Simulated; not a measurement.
# Ga2O3 (R-3c): In_Ga, q = −1, part 2 of 2

One charge state (−1) of a substitutional impurity in Ga2O3 (R-3c), run in a cell of 80 host atoms with 1 Ga taken out and 1 In put in.

Plane-wave PAW DFT, PBEsol; relaxation and single points of a defect supercell at fixed charge in a uniform background.

So far: The structure; Geometry, PBEsol.

### Step 3. Single point on the relaxed structure

Level of this step: plane-wave PAW DFT, PBEsol; single point of a charged defect supercell on the structure relaxed with PBEsol.

Defect states can disperse in a cell of this size, so the energy is taken again at a 2×2×2 shifted mesh, on the relaxed structure. This run also reports how far each state near the gap is spread, and the spin density at the nuclei.

The sampling is now a 2×2×2 shifted mesh.

The input, qm1_M1.point/input.yaml:

```yaml
crystal:
  checkpoint: "../qm1_M1.relax.run"
  host: checkpoint
total_charge: -1
basis:
  ecutwfc: 420
  xc_grid: 2
hamiltonian:
  xc: pbesol
kpoints:
  mp_grid: { grid: [2, 2, 2], shift: [0.5, 0.5, 0.5] }
magnetization:
  spin_polarized: true
  initial_magnetization: 1
  spin_locking: { lock_magnetization: hard }
scf:
  occupations: { method: fermi_dirac, width: 0.01 }
  max_iter: 80
output:
  forces: true
  eigenvalues: true
  charged_corrections:
    epsilon: [4.48, 4.48, 4.35]
    static_epsilon: [13.06, 13.06, 18.86]
    defect_position: [0.572144, 0.572144, 0.572144]
  eigenstates: { localisation: true }
  populations: true
  efg: {}
  band_densities: [{ bands: [v1, v1] }, { bands: [c1, c1] }]
  write_density: true
  write_potential: true
  volumetric_format: npy
checkpoint:
  read: "../qm1_M1.relax.run"
  write: "../qm1_M1.point.run"
  compress: false
  write_wavefunctions: false
  write_every: 100000
```

The run is started by

```bash
> dft run input.yaml --threads 8 --pin off --max-ram 22609MiB --backend cpu --events-out ev --progress --plain --runs-dir out
```

Numbers of over 12 decimals in the logs are rounded to 6 here.

What it wrote:

```text
[...]
crystal.checkpoint: the structure is that of <dir>, a `relax` run, at its step 5: its result, under pbesol at a charge of -1 e; 80 atoms read, 0 with a starting moment; crystal.structure_sha256 for this input is
In: output.efg is read without spin–orbit coupling, which moves field gradients at and beside such atoms by some per cent and up to a factor of two; PAW files take it under magnetization.noncollinear and magnetization.spin_orbit
[...]
Crystal: 80 atoms, lattice volume = 776.554 Å³
Basis set: ecut = 420 eV, 15215 PW (Γ), exchange–correlation on 144×144×144 points (8 copies of the dense FFT grid, shifted against one another)
Bands: 433, of which v1, the nominal top of the filled ones, is band 353 counted from 1 (352 counted from 0)
Symmetry: 1 space group operations
[...]
k-points: 4 of 8 (time reversal used)
[...]
Stability of the state it starts from, as read at its close in the collinear treatment: not read negative (Ritz values of 1 − χ₀K, real part plus size of imaginary part, from 1.1 to 1.4, by its mixing steps under no symmetry); [...]
Starting moments: Σ|m| = 1 μB on 80 of 80 sites; this step starts from the density that it was given
[...]
iter 1 solved again at ethr=2.59e-7 eV; its pass at ethr=3.10e-3 eV (dr2=1.83e-3 eV) is discarded
[...]
SCF iter   7: F=-148501.916872 eV  HF=-148501.916872 eV  |F-HF|=8.44e-9  |Δ(HF+E_count)|=   1.81e-8  Δρ=7.41e-7 (↑7.34e-7 ↓7.41e-7)  dr2=1.45e-8  dr2_m=1.35e-10  M=1.000 μB ∫|m|=1.090 μB  ethr=7.84e-12  ⟨swp⟩=6.1  Hψ=17448  notcnv=0
SCF 1 converged in 7 iterations: F = -148501.916872 eV  dr2 = 1.45e-8
[...]
SCF converged after 7 iterations
[...]
Magnetization: 1.0000 μB (353.0000 up, 352.0000 down)
Absolute magnetization: 1.0113 μB (∫|ρ↑−ρ↓|, with the PAW one-centre terms)
[...]
Per-site moments (μB) at R_I (Å): [(0.00556387, 0.796333), (0.00482105, 0.793771), (0.00497625, 0.794618), [... 77 left out ...]
Free energy (F): -148501.916872 eV
[...]
Internal energy: -148501.916872 eV  (E = F + TS)
E sigma→0 (E₀):  -148501.916872 eV
Fermi energy:    12.819117 (↑ 13.623620, ↓ 10.707947) eV
[...]
--- Forces (eV/Å), atoms counted from 1 ---
  atom   1  Ga    -0.00025603    -0.00040146     0.00938913
  atom   2  Ga    -0.00019587     0.00023450     0.00440202
  [... 8 atoms left out ...]
  atom  11  Ga    -0.00100162     0.01425415    -0.00345282
  [... 23 atoms left out ...]
  atom  35  O     -0.05038872     0.02621026    -0.00266305
  [... 3 atoms left out ...]
  atom  39  O      0.00047471     0.01058068     0.01107248
  [... 1 atom left out ...]
  atom  41  Ga    -0.01182365    -0.00831481    -0.00319901
  [... 15 atoms left out ...]
  atom  57  O      0.00147146    -0.05616342    -0.00202868
  [... 2 atoms left out ...]
  atom  60  O     -0.00939693    -0.00541227     0.01124140
  [... 5 atoms left out ...]
  atom  66  O      0.04839789     0.03002047    -0.00257268
  [... 1 atom left out ...]
  atom  68  O      0.00862560    -0.00593279     0.01122233
  [... 4 atoms left out ...]
  atom  73  In    -0.00011299     0.00041729    -0.01211439
  atom  74  Ga    -0.00011164    -0.00013145    -0.01256914
  [... 6 atoms left out ...]
  max |Σ_I F_I| component: 9.92e-6 eV/Å
--- PAW observables at the nuclei: V_zz in 10²¹ V/m², potentials from the cell's mean, atoms counted from 1 ---
  [... 20 lines on atoms farther from the defect left out ...]
  atom  11  Ga V_zz =    +2.464322   η = 0.4450   by run symmetry: allowed
            electrostatic potential = -4134.792760 V   contact ρ = 187015.322596 e/Å³   contact ρ_s (e/Å³): all electrons +1.742983, valence +1.714589
  [... 46 lines on atoms farther from the defect left out ...]
  atom  35  O  V_zz =    -4.335079   η = 0.5666   by run symmetry: allowed
[...]
atom  39  O  V_zz =    -5.476541   η = 0.7454   by run symmetry: allowed
[...]
atom  41  Ga V_zz =    +2.463402   η = 0.4452   by run symmetry: allowed
[...]
atom  57  O  V_zz =    -4.335230   η = 0.5669   by run symmetry: allowed
[...]
atom  60  O  V_zz =    -5.475647   η = 0.7458   by run symmetry: allowed
[...]
atom  66  O  V_zz =    -4.334494   η = 0.5669   by run symmetry: allowed
[...]
atom  68  O  V_zz =    -5.476576   η = 0.7455   by run symmetry: allowed
[...]
atom  73  In V_zz =    +6.551283   η = 0.0002   by run symmetry: allowed
[...]
atom  74  Ga V_zz =    +3.265645   η = 0.0003   by run symmetry: allowed
[...]
F Makov-Payne    = n/a  (the rows are of the electrons' constant alone; dft place-levels tells what screens the charge)
[...]
--- Band table (eV; the first three rows and the last of 8) ---
[...]
[... further k-points left out ...]
--- Löwdin populations: 80 sites ---
  site symbol       q [e]    m [muB]
     0     Ga     12.0382     0.0169
     1     Ga     12.0277     0.0150
  [... 8 atoms left out ...]
    10     Ga     12.0368     0.0173
  [... 23 atoms left out ...]
    34      O      6.6525     0.0116
  [... 3 atoms left out ...]
    38      O      6.6469     0.0109
  [... 1 atom left out ...]
    40     Ga     12.0368     0.0173
  [... 15 atoms left out ...]
    56      O      6.6525     0.0116
  [... 2 atoms left out ...]
    59      O      6.6469     0.0109
  [... 5 atoms left out ...]
    65      O      6.6525     0.0116
  [... 1 atom left out ...]
    67      O      6.6469     0.0109
  [... 4 atoms left out ...]
    72     In     11.8069     0.0250
    73     Ga     12.0395     0.0168
  [... 6 atoms left out ...]
  spilling = 0.003069 (of n_electrons = 705.000000)
--- Band densities, each state counted as filled ---
  window                                       electrons  max residual (eV)  cut levels
  bands: [v1, v1]                    1.000000 + 1.000000             4.7e-5           0
  bands: [c1, c1]                    1.000000 + 1.000000             5.7e-5           0
```

The job ended after 3.5 min (8 threads of Arm Neoverse V2, shared host; peak memory 11 GiB; 24 min of CPU time).

Under PBEsol at a 2×2×2 shifted mesh the largest force component on this structure is 0.06 eV/Å.

From eigenstates.tsv, first k-point; energies on the run's zero. The participation number counts the atoms that a state is spread over, of 80; bands count from 0.

```tsv
spin	band	energy (eV)	occupation	participation	largest share on	share
down	346	8.931	1.00	36.6	O17	0.06
down	347	8.948	1.00	35.6	O30	0.05
down	348	8.961	1.00	47.2	O76	0.03
down	349	8.961	1.00	37.3	O56	0.05
down	350	9.054	1.00	24.3	O35	0.07
down	351	9.082	1.00	22.7	O39	0.08
down	352	12.299	0.00	79.5	In73	0.02
down	353	14.129	0.00	78.9	In73	0.02
down	354	15.224	0.00	25.7	In73	0.15
down	355	15.228	0.00	68.0	Ga11	0.03
down	356	15.272	0.00	68.4	Ga14	0.02
up	347	8.933	1.00	35.7	O30	0.05
up	348	8.946	1.00	47.4	O9	0.03
up	349	8.946	1.00	37.1	O56	0.05
up	350	9.037	1.00	24.4	O35	0.07
up	351	9.066	1.00	22.8	O39	0.08
up	352	12.271	1.00	79.5	In73	0.02
up	353	14.102	0.00	78.8	In73	0.02
up	354	15.193	0.00	24.0	In73	0.16
up	355	15.203	0.00	67.9	Ga11	0.03
up	356	15.248	0.00	68.5	Ga14	0.02
up	357	15.340	0.00	51.2	In73	0.06
```

Löwdin populations of the atoms near the centre, and their excess over far atoms of the same element, which can also hold differences between inequivalent host sites (the log counts sites from 0):

```tsv
atom	distance from the centre (Å)	electrons	excess
In73	0.08	11.807	-
O66	2.09	6.653	0.030
O57	2.09	6.653	0.030
O35	2.09	6.653	0.030
O60	2.15	6.647	0.024
O68	2.15	6.647	0.024
O39	2.15	6.647	0.024
Ga74	2.85	12.039	0.012
```

The atoms' spheres hold 0.58 of the 1 μB, none over 0.01 μB.

Isotropic hyperfine couplings from the contact spin densities (Fermi contact term with core polarisation, no dipolar part), the largest:

```tsv
atom	isotope	distance from the centre (Å)	contact spin density (e/Å³)	A (MHz)
In73	115In	0.08	4.00	583.7
Ga11	69Ga	3.00	1.74	277.9
Ga21	69Ga	3.00	1.74	277.8
Ga41	69Ga	2.99	1.74	277.8
Ga74	69Ga	2.85	1.72	273.6
Ga1	69Ga	3.87	1.71	272.4
Ga63	69Ga	5.33	1.65	263.3
Ga53	69Ga	5.33	1.65	263.3
Ga33	69Ga	5.32	1.65	263.2
Ga52	69Ga	3.66	1.61	256.2
```

Spin density in the ac plane at fractional y = 0.572, through the centre, with atoms of Ga and O and In within 0.45 Å of it.

Ten even steps from '_' (-0.96 × 1e-2 e/Å³) to '@' (1.03 × 1e-2 e/Å³), each cell a mean:
```
++++++++++++++++++++++++++++++++++++++++++++++++++++++++++++
++++++==++++++==++++++++++++++++++++==++++++==++++++++++++++
==++++==++####++==++++++==============++####++==++++++======
++====++==**@@%%++==++++==++**++========**@@##++==++++==++++
##++==++++++++**++==++++==++%%%%++==++++++++**++====++==++##
##**==++++++++++====++++++==++##**==++++++++++======++++==++
++++====++++**++++++++++++++++++++==++++++**++++++++++++++++
++++++++++++++++++++++++++****++++++++++++++++++++++++++++++
******++++====++++++++++++******++++++++====++++++++++++++**
**::..++++++========++++++****++----++++++========++++++++++
**==__--**++++========++++++****--::--++++++==========++++++
++**++++**++++++======++++++++****++==++**++++======++++++++
++++++++++++++++++++++++++++++******++++++++++++++++++++++++
++++++==++++++==++++++++++++++++++++++==++++++++++++++++++++
========++####++==++++++========++++==++####++==++++++======
++========**@@##++==++++==++**++==++++==**@@%%++==++++==++**
##++==++++++++++++====++==++%%%%++==++++==++**++====++==++##
****==++++++++++======++++==++##**==++++++++++++====++++==++
++++====++++++++++++++++++++++++++====++++++++++++++++++++++
++++++++++++++++++++++++++++++++++++++++++++++++++++++++++++
****++++++====++++++++++++++********++++====++++++++++++++**
**::..++++++========++++++++++**::..++++++========++++++++++
**==__--**++++==========++++++**==__--**++==============++++
++**++++**++++++======++++++++++**++++**++++++======++++++++
```
Columns run along a (10.7 Å), rows up along c (10.7 Å). Atoms in or near the plane, at fractional coordinates: Ga at (0.07, 0.07), O at (0.22, 0.38), O at (0.47, 0.28), Ga at (0.07, 0.57), O at (0.22, 0.87), O at (0.47, 0.79), Ga at (0.57, 0.07), O at (0.74, 0.36), O at (0.97, 0.28), In at (0.57, 0.57), O at (0.72, 0.87), O at (0.97, 0.78).

Valence density in the ac plane at fractional y = 0.572, through the centre, with atoms of Ga and O and In within 0.45 Å of it. It is the smooth field of the valence electrons, not physical close to the nuclei.

Ten steps, logarithmic in the rise over the least value, from '_' (0 e/Å³) to '@' (29 e/Å³), each cell a mean:
```
____..::::....____________________..::::....________________
______..----::..____________________..::--::..______________
______..--++++--..____..::::::..____..--++++--..____....::..
::..____::==++++--..__..::====--..____::==++++--..__..::--==
++--..__..::--==--..____..--++++--..__..::--==--..____..--++
==--::......::::....______..--==--::......::::::..______::--
::::::............__________..::::....__........__________..
..................__________..::::..____........__________..
--++==......::::..________..--==++==::....::::..__________..
++%%@@**::..::::::..______..::++####++::..::::::..________..
::##@@%%==......::..________..==**####==......::..__________
__::++++--..____....__________..==++**==::..__....__________
____..::::....____________________::--::....________________
______..----::..____________________..::::::..______________
______..--++++--..____....::..______..::====--..____....::..
::..____::==++++--..__..::--==--..____..==++++--..__..::--==
++--..__..::--==--..____..--++++--..__..::======::____..--++
====::......::::....______::--====::..__..::::::..______::--
::::::............__________..::::::..__..........________..
..................__________..........__........__________..
--++==::....::::..__________..--++==::....::::..__________..
==%%@@**::..::::::..________..==%%@@**::..::::::..________..
::##@@%%==..........__________::##@@%%==......::..__________
__::++++--..____..______________::++++--..____....__________
```
Columns run along a (10.7 Å), rows up along c (10.7 Å). Atoms in or near the plane, at fractional coordinates: Ga at (0.07, 0.07), O at (0.22, 0.38), O at (0.47, 0.28), Ga at (0.07, 0.57), O at (0.22, 0.87), O at (0.47, 0.79), Ga at (0.57, 0.07), O at (0.74, 0.36), O at (0.97, 0.28), In at (0.57, 0.57), O at (0.72, 0.87), O at (0.97, 0.78).

Electrostatic potential energy in the ac plane at fractional y = 0.572, through the centre, with atoms of Ga and O and In within 0.45 Å of it. With pseudopotentials it is smooth inside the atoms' cores, unlike the true potential.

Ten even steps from '_' (-25 eV) to '@' (15 eV), each cell a mean:
```
@@%%##**++##%%@@@@@@@@@@@@@@@@@@%%##**++##%%@@@@@@@@@@@@@@@@
@@@@@@%%##**##@@@@@@@@@@@@@@@@@@@@@@%%##**##@@@@@@%%@@@@@@@@
@@@@@@@@**__..++@@@@%%%%%%%%@@@@@@@@@@**__..++@@@@%%%%%%@@@@
##@@@@@@%%--__..##@@@@%%%%==::**@@@@@@%%--__..##@@@@%%%%++==
..**@@@@%%##++==##@@@@@@@@++____++@@@@%%##++==##@@@@@@%%++__
::==%%%%##****##%%@@@@@@@@%%++::==%%@@%%****##%%@@@@@@@@%%++
####%%@@%%**++**%%@@@@@@@@%%%%%%%%@@@@%%**++**##@@@@@@@@@@%%
****%%%%%%%%****##%%@@@@%%%%**++**##%%%%%%****##%%@@@@@@%%##
----==**%%%%%%%%%%%%@@@@%%##--____::++%%%%%%%%%%%%@@@@@@%%++
--------++%%%%%%%%@@@@@@@@%%--________==%%%%%%%%@@@@@@@@%%**
==--------**%%@@@@@@@@@@@@@@**..______..**%%@@@@@@@@@@@@@@%%
%%++------++%%@@@@@@@@@@@@@@%%**::______++%%@@@@@@@@@@@@@@@@
@@%%##**++##%%@@@@@@@@@@@@@@@@@@##++--==**%%@@@@@@@@@@@@@@@@
@@@@@@%%##++##@@@@@@%%@@@@@@@@@@@@@@%%####%%@@@@@@@@@@@@@@@@
@@@@@@@@**__..++@@@@%%%%%%%%@@@@@@@@@@%%----**@@@@%%%%%%@@@@
##@@@@@@%%--__..##@@@@%%%%++==##@@@@@@@@--__..**@@@@%%%%++==
..**@@@@%%##++==##@@@@@@%%++____**@@@@%%##--..==@@@@@@%%++__
::==%%@@%%****##%%@@@@@@@@%%++::==%%@@%%######%%@@@@@@@@%%++
####@@@@%%**++**##@@@@@@@@@@%%##%%@@@@%%**++**%%@@@@@@@@@@%%
****%%%%@@%%****##%%@@@@@@%%##****%%%%@@%%****##%%@@@@@@%%##
----==**%%%%%%%%%%%%@@@@@@%%++----==**%%%%%%%%%%%%@@@@@@%%++
--------++%%%%%%%%@@@@@@@@%%**--------++%%%%%%%%@@@@@@@@%%**
==--------**%%@@@@@@@@@@@@@@%%==--------**%%@@@@@@@@@@@@@@%%
%%++------++%%@@@@@@@@@@@@@@@@%%++------++%%@@@@@@@@@@@@@@@@
```
Columns run along a (10.7 Å; values clipped at the 3rd and 97th percentile), rows up along c (10.7 Å). Atoms in or near the plane, at fractional coordinates: Ga at (0.07, 0.07), O at (0.22, 0.38), O at (0.47, 0.28), Ga at (0.07, 0.57), O at (0.22, 0.87), O at (0.47, 0.79), Ga at (0.57, 0.07), O at (0.74, 0.36), O at (0.97, 0.28), In at (0.57, 0.57), O at (0.72, 0.87), O at (0.97, 0.78).

From the caveats of place-levels on the PBEsol run of this state at a 2×2×2 shifted mesh, each cut to its opening words:

- charge −1 (1 μB): it parts from the run at its places by a charge that spreads by about 3.5 Å along one vector (1.4 Å or more is wide), by its potential at epsilon [4.48, 4.48, [...]
- charge −1 (1 μB): a band-filling correction moves a carrier to the host's band edge, which changes its energy by -1.348 eV
- charge −1 (1 μB): its moments are held at its close (magnetization.spin_locking), by a field of 0.520 eV a Bohr magneton, and its energy and levels are of the state that this [...]

### Step 4. Outcome

| Property | Result |
| --- | --- |
| charge | −1 |
| total moment | 1.00 μB, locked in the input |
| energy gained in the first finished relaxation of this state as set up | 2.77 eV, from the randomly displaced start |
| largest displacement from the ideal sites | 0.16 Å |
| neighbours of In73 | O 2.06, O 2.06, O 2.06, O 2.21, O 2.21, O 2.21 Å |
| move of In73 off its site | 0.09 Å |
| states at the filling edge | highest filled above lowest empty |

At charge −1 the cell relaxes by 2.77 eV from its start (a figure that depends in part on that start) in its first finished relaxation; after the last one (PBEsol) atoms stand up to 0.16 Å from the ideal sites. place-levels (PBEsol) holds charge −1 at 1 μB, and puts (0/−1) at 2.71 eV (with band filling) above the valence top, with a gap of 2.70 eV. The energy fell by 2.771 eV from the randomly displaced start; against the sites as typed, O57 ends farthest off, by 0.16 Å, once the mean shift is taken out. Against a neutral run at the same places, place-levels reads the difference in charge as wide (3.48 Å where it is widest against the cell, wide from 1.43 Å); the carrier so read can be that of either run. Under PBEsol at a 2×2×2 shifted mesh, the highest filled level lies above the lowest empty one, over k-points or spin channels, under a smearing of 0.01 eV. Under PBEsol at a 2×2×2 shifted mesh, the place-levels run that reads this state adds a band-filling term of -1.35 eV, which it does where it finds carriers beyond a band edge of the host. Under PBEsol the spin or a carrier reads as spread out; as far as it is, those hyperfine couplings shrink as the cell grows and aren't those of a centre alone. Limits: PBEsol makes the gap too small and tends to spread out bound carriers; spin–orbit coupling, which can matter with heavy atoms, is left out.

[Logs are printed without paths, hosts, clocks, repeated set-up lines and the standing remarks that a program may print on its own settings, such as how far it seeks lower states.]

[Hosts, paths, dates, database ids (printed as entryN), source tags and the programs' standing remarks are cut or masked in the printed files.]

[A defect's name tells the site on which it was built; relaxed atoms can leave that site.]

[For some hosts the program warned that the k-mesh of the response run may be too coarse for force constants and the static dielectric constant; such warnings are not shown here.]
